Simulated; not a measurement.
# Preparing SrAl2S4 (Cccm) as a host crystal, part 2 of 3

Aim: the runs on the perfect crystal SrAl2S4 (Cccm) that a defect calculation needs first.

Plane-wave PAW DFT, PBEsol; single point of the host's primitive cell on a dense mesh (the session's first sound run).

So far: The starting structure; Primitive cell on a dense mesh; Self-consistent run.

### 4. Defect free supercell relaxed from its symmetric sites

This cell, the one that will hold the defects, is built from the relaxed host. Its coarser k-points can move the atoms a little, so it is relaxed from the symmetric sites, as the reference for the test of stability.

This step: plane-wave PAW DFT, PBEsol; relaxation of the defect-free supercell from its symmetric sites.

Input file pristine.symmetric/input.yaml:

```yaml
crystal:
  lattice:
    - [11.834171263, 10.3668170904, 0.0]
    - [-5.9170856315, 10.3668170904, 0.0]
    - [0.0, 0.0, 10.4147745214]
  atoms:
    - { symbol: Sr, position: [0.1666666667, 0.3333333333, 0.25] }
    - { symbol: Sr, position: [0.1666666667, 0.8333333333, 0.25] }
    - { symbol: Sr, position: [0.5, 0.0, 0.25] }
    - { symbol: Sr, position: [0.5, 0.5, 0.25] }
    - { symbol: Sr, position: [0.8333333333, 0.1666666667, 0.25] }
    - { symbol: Sr, position: [0.8333333333, 0.6666666667, 0.25] }
    - { symbol: Sr, position: [0.1666666667, 0.3333333333, 0.75] }
    - { symbol: Sr, position: [0.1666666667, 0.8333333333, 0.75] }
    - { symbol: Sr, position: [0.5, 0.0, 0.75] }
    - { symbol: Sr, position: [0.5, 0.5, 0.75] }
    - { symbol: Sr, position: [0.8333333333, 0.1666666667, 0.75] }
    - { symbol: Sr, position: [0.8333333333, 0.6666666667, 0.75] }
    - { symbol: Al, position: [0.0798757877, 0.1585472861, 0.0] }
    - { symbol: Al, position: [0.0798757877, 0.6585472861, 0.0] }
    - { symbol: Al, position: [0.413209121, 0.3252139528, 0.0] }
    - { symbol: Al, position: [0.413209121, 0.8252139528, 0.0] }
    - { symbol: Al, position: [0.7465424543, 0.4918806195, 0.0] }
    - { symbol: Al, position: [0.7465424543, 0.9918806195, 0.0] }
    - { symbol: Al, position: [0.2534575457, 0.0081193805, 0.0] }
    - { symbol: Al, position: [0.2534575457, 0.5081193805, 0.0] }
    - { symbol: Al, position: [0.586790879, 0.1747860472, 0.0] }
    - { symbol: Al, position: [0.586790879, 0.6747860472, 0.0] }
    - { symbol: Al, position: [0.9201242123, 0.3414527139, 0.0] }
    - { symbol: Al, position: [0.9201242123, 0.8414527139, 0.0] }
    - { symbol: Al, position: [0.0790729281, 0.1593501456, 0.5] }
    - { symbol: Al, position: [0.0790729281, 0.6593501456, 0.5] }
    - { symbol: Al, position: [0.4124062615, 0.3260168122, 0.5] }
    - { symbol: Al, position: [0.4124062615, 0.8260168122, 0.5] }
    - { symbol: Al, position: [0.7457395948, 0.4926834789, 0.5] }
    - { symbol: Al, position: [0.7457395948, 0.9926834789, 0.5] }
    - { symbol: Al, position: [0.2542604052, 0.0073165211, 0.5] }
    - { symbol: Al, position: [0.2542604052, 0.5073165211, 0.5] }
    - { symbol: Al, position: [0.5875937385, 0.1739831878, 0.5] }
    - { symbol: Al, position: [0.5875937385, 0.6739831878, 0.5] }
    - { symbol: Al, position: [0.9209270719, 0.3406498544, 0.5] }
    - { symbol: Al, position: [0.9209270719, 0.8406498544, 0.5] }
    - { symbol: S, position: [0.0607114441, 0.3539918753, 0.0] }
    - { symbol: S, position: [0.0607114441, 0.8539918753, 0.0] }
    - { symbol: S, position: [0.3940447775, 0.0206585419, 0.0] }
    - { symbol: S, position: [0.3940447775, 0.5206585419, 0.0] }
    - { symbol: S, position: [0.7273781108, 0.1873252086, 0.0] }
    - { symbol: S, position: [0.7273781108, 0.6873252086, 0.0] }
    - { symbol: S, position: [0.2726218892, 0.3126747914, 0.0] }
    - { symbol: S, position: [0.2726218892, 0.8126747914, 0.0] }
    - { symbol: S, position: [0.6059552225, 0.4793414581, 0.0] }
    - { symbol: S, position: [0.6059552225, 0.9793414581, 0.0] }
    - { symbol: S, position: [0.9392885559, 0.1460081247, 0.0] }
    - { symbol: S, position: [0.9392885559, 0.6460081247, 0.0] }
    - { symbol: S, position: [0.2157574355, 0.1989458839, 0.5] }
    - { symbol: S, position: [0.2157574355, 0.6989458839, 0.5] }
    - { symbol: S, position: [0.5490907688, 0.3656125506, 0.5] }
    - { symbol: S, position: [0.5490907688, 0.8656125506, 0.5] }
    - { symbol: S, position: [0.8824241022, 0.0322792172, 0.5] }
    - { symbol: S, position: [0.8824241022, 0.5322792172, 0.5] }
    - { symbol: S, position: [0.1175758978, 0.4677207828, 0.5] }
    - { symbol: S, position: [0.1175758978, 0.9677207828, 0.5] }
    - { symbol: S, position: [0.4509092312, 0.1343874494, 0.5] }
    - { symbol: S, position: [0.4509092312, 0.6343874494, 0.5] }
    - { symbol: S, position: [0.7842425645, 0.3010541161, 0.5] }
    - { symbol: S, position: [0.7842425645, 0.8010541161, 0.5] }
    - { symbol: S, position: [0.0, 0.25, 0.3348619159] }
    - { symbol: S, position: [0.0, 0.75, 0.3348619159] }
    - { symbol: S, position: [0.3333333333, 0.4166666667, 0.3348619159] }
    - { symbol: S, position: [0.3333333333, 0.9166666667, 0.3348619159] }
    - { symbol: S, position: [0.6666666667, 0.0833333333, 0.3348619159] }
    - { symbol: S, position: [0.6666666667, 0.5833333333, 0.3348619159] }
    - { symbol: S, position: [0.1666666667, 0.0833333333, 0.1651380841] }
    - { symbol: S, position: [0.1666666667, 0.5833333333, 0.1651380841] }
    - { symbol: S, position: [0.5, 0.25, 0.1651380841] }
    - { symbol: S, position: [0.5, 0.75, 0.1651380841] }
    - { symbol: S, position: [0.8333333333, 0.4166666667, 0.1651380841] }
    - { symbol: S, position: [0.8333333333, 0.9166666667, 0.1651380841] }
    - { symbol: S, position: [0.0, 0.25, 0.6651380841] }
    - { symbol: S, position: [0.0, 0.75, 0.6651380841] }
    - { symbol: S, position: [0.3333333333, 0.4166666667, 0.6651380841] }
    - { symbol: S, position: [0.3333333333, 0.9166666667, 0.6651380841] }
    - { symbol: S, position: [0.6666666667, 0.0833333333, 0.6651380841] }
    - { symbol: S, position: [0.6666666667, 0.5833333333, 0.6651380841] }
    - { symbol: S, position: [0.1666666667, 0.0833333333, 0.8348619159] }
    - { symbol: S, position: [0.1666666667, 0.5833333333, 0.8348619159] }
    - { symbol: S, position: [0.5, 0.25, 0.8348619159] }
    - { symbol: S, position: [0.5, 0.75, 0.8348619159] }
    - { symbol: S, position: [0.8333333333, 0.4166666667, 0.8348619159] }
    - { symbol: S, position: [0.8333333333, 0.9166666667, 0.8348619159] }
basis:
  ecutwfc: 420
  xc_grid: 2
hamiltonian:
  xc: pbesol
kpoints:
  mp_grid: { grid: [1, 1, 1] }
scf:
  occupations: { method: fermi_dirac, width: 0.01 }
  max_iter: 80
output:
  forces: true
relax:
  f_tol: 0.01
  max_steps: 60
  escape_saddle: false
checkpoint:
  write: "../pristine.symmetric.run"
  compress: false
  write_wavefunctions: false
  write_every: 100000
```

Started as:

```
$ dft run input.yaml --threads 4 --pin off --max-ram 7536MiB --backend cpu --events-out ev --progress --plain --runs-dir out
```

Numbers of over 12 decimals in the logs are rounded to 6 here.

Output:

```text
[... repeated set-up lines and file paths are left out, and long positions are rounded to six places ...]
[...]
Crystal: 84 atoms, lattice volume = 1916.569 Å³
Basis set: ecut = 420 eV, 37457 PW (Γ), exchange–correlation on 216×160×144 points (8 copies of the dense FFT grid, shifted against one another)
Bands: 324, of which v1, the nominal top of the filled ones, is band 240 counted from 1 (239 counted from 0)
Symmetry: 24 space group operations
[...]
k-points: 1
[...]
SCF iter   1: F=—  HF=-97093.624600 eV  |F-HF|=—  |Δ(HF+E_count)|=         —  Δρ=3.37e-3  dr2=3.41e-1  ethr=1.77e-3  ⟨swp⟩=9.0  Hψ=1855  notcnv=0  defer=34
[...]
SCF iter   6: F=-97093.539305 eV  HF=-97093.539305 eV  |F-HF|=3.33e-7  |Δ(HF+E_count)|=   3.43e-6  Δρ=3.10e-6  dr2=2.59e-7  ethr=5.21e-10  ⟨swp⟩=4.0  Hψ=1036  notcnv=0
SCF 1 converged in 6 iterations: F = -97093.539305 eV  dr2 = 2.59e-7
[...]
relax step   1: F+E_penalty+E_count = -97093.53930508 eV  Δ(F+E_penalty+E_count) = +0.000e0 eV  max|allowed force component| = 6.562e-2 eV/Å  Δτ_max = 0.0000 Å  (6 SCF iters, dr2 threshold 2.50e-6 eV, accepted)
[... the SCF cycles and remarks between the steps are left out from here to the last step ...]
relax step   2: F+E_penalty+E_count = -97093.54309052 eV  Δ(F+E_penalty+E_count) = -3.785e-3 eV  max|allowed force component| = 3.822e-2 eV/Å  Δτ_max = 0.0089 Å  (5 SCF iters, dr2 threshold 2.69e-7 eV, accepted)
relax step   3: F+E_penalty+E_count = -97093.54534207 eV  Δ(F+E_penalty+E_count) = -2.252e-3 eV  max|allowed force component| = 1.590e-2 eV/Å  Δτ_max = 0.0027 Å  (5 SCF iters, accepted)
SCF iter   1: F=—  HF=-97093.542981 eV  |F-HF|=—  |Δ(HF+E_count)|=         —  Δρ=3.53e-5  dr2=2.72e-5  ethr=3.21e-8  ⟨swp⟩=4.0  Hψ=671  notcnv=0  defer=77
[...]
SCF iter   4: F=-97093.545494 eV  HF=-97093.545494 eV  |F-HF|=1.16e-9  |Δ(HF+E_count)|=   5.56e-9  Δρ=7.39e-7  dr2=1.18e-8  ethr=2.08e-11  ⟨swp⟩=4.0  Hψ=1036  notcnv=0
SCF 4 converged in 4 iterations: F = -97093.545494 eV  dr2 = 1.18e-8
relax step   4: F+E_penalty+E_count = -97093.54549369 eV  Δ(F+E_penalty+E_count) = -1.516e-4 eV  max|allowed force component| = 4.419e-3 eV/Å  Δτ_max = 0.0007 Å  (4 SCF iters, accepted)
SCF converged after 4 iterations
Free energy (F): -97093.545494 eV
[...]
Internal energy: -97093.545494 eV  (E = F + TS)
E sigma→0 (E₀):  -97093.545494 eV
Fermi energy:    6.341030 eV
[...]
--- Forces (eV/Å), atoms counted from 1 ---
  atom   1  Sr     0.00000000    -0.00000000     0.00028307
  atom   2  Sr    -0.00000000    -0.00000000     0.00028307
  atom   3  Sr     0.00000000     0.00000000     0.00028307
  atom   4  Sr     0.00000000    -0.00000000     0.00028307
  atom   5  Sr     0.00000000     0.00000000     0.00028307
  atom   6  Sr    -0.00000000     0.00000000     0.00028307
  atom   7  Sr     0.00000000    -0.00000000    -0.00028307
  atom   8  Sr     0.00000000    -0.00000000    -0.00028307
  atom   9  Sr    -0.00000000     0.00000000    -0.00028307
  atom  10  Sr    -0.00000000     0.00000000    -0.00028307
  atom  11  Sr    -0.00000000    -0.00000000    -0.00028307
  atom  12  Sr     0.00000000    -0.00000000    -0.00028307
  atom  13  Al     0.00345989     0.00179509     0.00000000
  atom  14  Al     0.00345989     0.00179509     0.00000000
  atom  15  Al     0.00345989     0.00179509    -0.00000000
  atom  16  Al     0.00345989     0.00179509     0.00000000
  atom  17  Al     0.00345989     0.00179509     0.00000000
  atom  18  Al     0.00345989     0.00179509     0.00000000
  atom  19  Al    -0.00345989    -0.00179509     0.00000000
  atom  20  Al    -0.00345989    -0.00179509     0.00000000
  atom  21  Al    -0.00345989    -0.00179509     0.00000000
  atom  22  Al    -0.00345989    -0.00179509    -0.00000000
  atom  23  Al    -0.00345989    -0.00179509     0.00000000
  atom  24  Al    -0.00345989    -0.00179509    -0.00000000
  atom  25  Al    -0.00441898     0.00120429    -0.00000000
  atom  26  Al    -0.00441898     0.00120429    -0.00000000
  atom  27  Al    -0.00441898     0.00120429    -0.00000000
  atom  28  Al    -0.00441898     0.00120429     0.00000000
  atom  29  Al    -0.00441898     0.00120429     0.00000000
  atom  30  Al    -0.00441898     0.00120429     0.00000000
  atom  31  Al     0.00441898    -0.00120429    -0.00000000
  atom  32  Al     0.00441898    -0.00120429    -0.00000000
  atom  33  Al     0.00441898    -0.00120429     0.00000000
  atom  34  Al     0.00441898    -0.00120429     0.00000000
  atom  35  Al     0.00441898    -0.00120429    -0.00000000
  atom  36  Al     0.00441898    -0.00120429     0.00000000
  atom  37  S      0.00019562     0.00219643    -0.00000000
  atom  38  S      0.00019562     0.00219643    -0.00000000
  atom  39  S      0.00019562     0.00219643    -0.00000000
  atom  40  S      0.00019562     0.00219643    -0.00000000
[...]
atom  73  S      0.00000000    -0.00000000    -0.00231411
  atom  74  S      0.00000000     0.00000000    -0.00231411
  atom  75  S      0.00000000    -0.00000000    -0.00231411
  atom  76  S      0.00000000    -0.00000000    -0.00231411
  atom  77  S      0.00000000     0.00000000    -0.00231411
  atom  78  S      0.00000000     0.00000000    -0.00231411
  atom  79  S      0.00000000    -0.00000000     0.00219925
  atom  80  S      0.00000000    -0.00000000     0.00219925
  atom  81  S      0.00000000     0.00000000     0.00219925
  atom  82  S      0.00000000     0.00000000     0.00219925
  atom  83  S     -0.00000000     0.00000000     0.00219925
  atom  84  S     -0.00000000     0.00000000     0.00219925
  max |Σ_I F_I| component: 3.90e-18 eV/Å
--- Relaxed structure (4 steps of the walk, 4 accepted, 0 SCFs on fresh bases) ---
  F+E_penalty+E_count = -97093.54549369 eV   max|allowed force component| = 4.419e-3 eV/Å
  atoms:
    - { symbol: Sr, position: [0.166667, 0.333333, 0.249923] }
    - { symbol: Sr, position: [0.166667, 0.833333, 0.249923] }
    - { symbol: Sr, position: [0.5, 0.0, 0.249923] }
    - { symbol: Sr, position: [0.5, 0.5, 0.249923] }
    - { symbol: Sr, position: [0.833333, 0.166667, 0.249923] }
    - { symbol: Sr, position: [0.833333, 0.666667, 0.249923] }
    - { symbol: Sr, position: [0.166667, 0.333333, 0.750077] }
    - { symbol: Sr, position: [0.166667, 0.833333, 0.750077] }
    - { symbol: Sr, position: [0.5, 0.0, 0.750077] }
    - { symbol: Sr, position: [0.5, 0.5, 0.750077] }
    - { symbol: Sr, position: [0.833333, 0.166667, 0.750077] }
    - { symbol: Sr, position: [0.833333, 0.666667, 0.750077] }
    - { symbol: Al, position: [0.079834, 0.158779, 0] }
    - { symbol: Al, position: [0.079834, 0.658779, 0] }
    - { symbol: Al, position: [0.413167, 0.325446, 0] }
    - { symbol: Al, position: [0.413167, 0.825446, 0] }
    - { symbol: Al, position: [0.746501, 0.492113, 0] }
    - { symbol: Al, position: [0.746501, 0.992113, 0] }
    - { symbol: Al, position: [0.253499, 0.007887, 0] }
    - { symbol: Al, position: [0.253499, 0.507887, 0] }
    - { symbol: Al, position: [0.586833, 0.174554, 0] }
    - { symbol: Al, position: [0.586833, 0.674554, 0] }
    - { symbol: Al, position: [0.920166, 0.341221, 0] }
    - { symbol: Al, position: [0.920166, 0.841221, 0] }
    - { symbol: Al, position: [0.079024, 0.159162, 0.5] }
    - { symbol: Al, position: [0.079024, 0.659162, 0.5] }
    - { symbol: Al, position: [0.412358, 0.325829, 0.5] }
    - { symbol: Al, position: [0.412358, 0.825829, 0.5] }
    - { symbol: Al, position: [0.745691, 0.492495, 0.5] }
    - { symbol: Al, position: [0.745691, 0.992495, 0.5] }
    - { symbol: Al, position: [0.254309, 0.007505, 0.5] }
    - { symbol: Al, position: [0.254309, 0.507505, 0.5] }
    - { symbol: Al, position: [0.587642, 0.174171, 0.5] }
    - { symbol: Al, position: [0.587642, 0.674171, 0.5] }
    - { symbol: Al, position: [0.920976, 0.340838, 0.5] }
    - { symbol: Al, position: [0.920976, 0.840838, 0.5] }
    - { symbol: S, position: [0.060716, 0.354463, 0] }
    - { symbol: S, position: [0.060716, 0.854463, 0] }
    - { symbol: S, position: [0.394049, 0.021129, 0] }
    - { symbol: S, position: [0.394049, 0.521129, 0] }
    - { symbol: S, position: [0.727382, 0.187796, 0] }
    - { symbol: S, position: [0.727382, 0.687796, 0] }
    - { symbol: S, position: [0.272618, 0.312204, 0] }
    - { symbol: S, position: [0.272618, 0.812204, 0] }
    - { symbol: S, position: [0.605951, 0.478871, 0] }
    - { symbol: S, position: [0.605951, 0.978871, 0] }
    - { symbol: S, position: [0.939284, 0.145537, 0] }
    - { symbol: S, position: [0.939284, 0.645537, 0] }
    - { symbol: S, position: [0.215526, 0.199534, 0.5] }
    - { symbol: S, position: [0.215526, 0.699534, 0.5] }
    - { symbol: S, position: [0.548859, 0.366201, 0.5] }
    - { symbol: S, position: [0.548859, 0.866201, 0.5] }
    - { symbol: S, position: [0.882193, 0.032867, 0.5] }
    - { symbol: S, position: [0.882193, 0.532867, 0.5] }
    - { symbol: S, position: [0.117807, 0.467133, 0.5] }
    - { symbol: S, position: [0.117807, 0.967133, 0.5] }
    - { symbol: S, position: [0.451141, 0.133799, 0.5] }
    - { symbol: S, position: [0.451141, 0.633799, 0.5] }
    - { symbol: S, position: [0.784474, 0.300466, 0.5] }
    - { symbol: S, position: [0.784474, 0.800466, 0.5] }
    - { symbol: S, position: [0.0, 0.25, 0.335023] }
    - { symbol: S, position: [2.7755575615628914e-17, 0.75, 0.335023] }
    - { symbol: S, position: [0.333333, 0.416667, 0.335023] }
    - { symbol: S, position: [0.333333, 0.916667, 0.335023] }
    - { symbol: S, position: [0.666667, 0.083333, 0.335023] }
    - { symbol: S, position: [0.666667, 0.583333, 0.335023] }
    - { symbol: S, position: [0.166667, 0.083333, 0.164834] }
    - { symbol: S, position: [0.166667, 0.583333, 0.164834] }
    - { symbol: S, position: [0.5, 0.25, 0.164834] }
    - { symbol: S, position: [0.5, 0.750000, 0.164834] }
    - { symbol: S, position: [0.833333, 0.416667, 0.164834] }
    - { symbol: S, position: [0.833333, 0.916667, 0.164834] }
    - { symbol: S, position: [0.0, 0.25, 0.664977] }
    - { symbol: S, position: [2.7755575615628914e-17, 0.75, 0.664977] }
    - { symbol: S, position: [0.333333, 0.416667, 0.664977] }
    - { symbol: S, position: [0.333333, 0.916667, 0.664977] }
    - { symbol: S, position: [0.666667, 0.083333, 0.664977] }
    - { symbol: S, position: [0.666667, 0.583333, 0.664977] }
    - { symbol: S, position: [0.166667, 0.083333, 0.835166] }
    - { symbol: S, position: [0.166667, 0.583333, 0.835166] }
    - { symbol: S, position: [0.5, 0.25, 0.835166] }
    - { symbol: S, position: [0.5, 0.750000, 0.835166] }
    - { symbol: S, position: [0.833333, 0.416667, 0.835166] }
    - { symbol: S, position: [0.833333, 0.916667, 0.835166] }
```

Run time: 16 s. Hardware: 4 threads of Intel Xeon 6975P-C (Granite Rapids), shared host; peak memory 2 GiB.

The steps of the relaxation:

```csv
step,energy less that of the first step (eV),largest force component (eV/Å)
1,0.0000,0.0656
2,-0.0038,0.0382
3,-0.0060,0.0159
4,-0.0062,0.0044
```

Forces are held to the 24 operations that the run works with; a distortion that breaks them can't arise in this run.

(Part 2 of 3 ends here.)

[Logs are printed without paths, hosts, clocks, repeated set-up lines and the standing remarks that a program may print on its own settings, such as how far it seeks lower states.]

[Hosts, paths, dates, database ids (printed as entryN), source tags and the programs' standing remarks are cut or masked in the printed files.]

[Runs of the host that timed out are not shown.]

[For some hosts the program warned that the k-mesh of the response run may be too coarse for force constants and the static dielectric constant; such warnings are not always shown.]
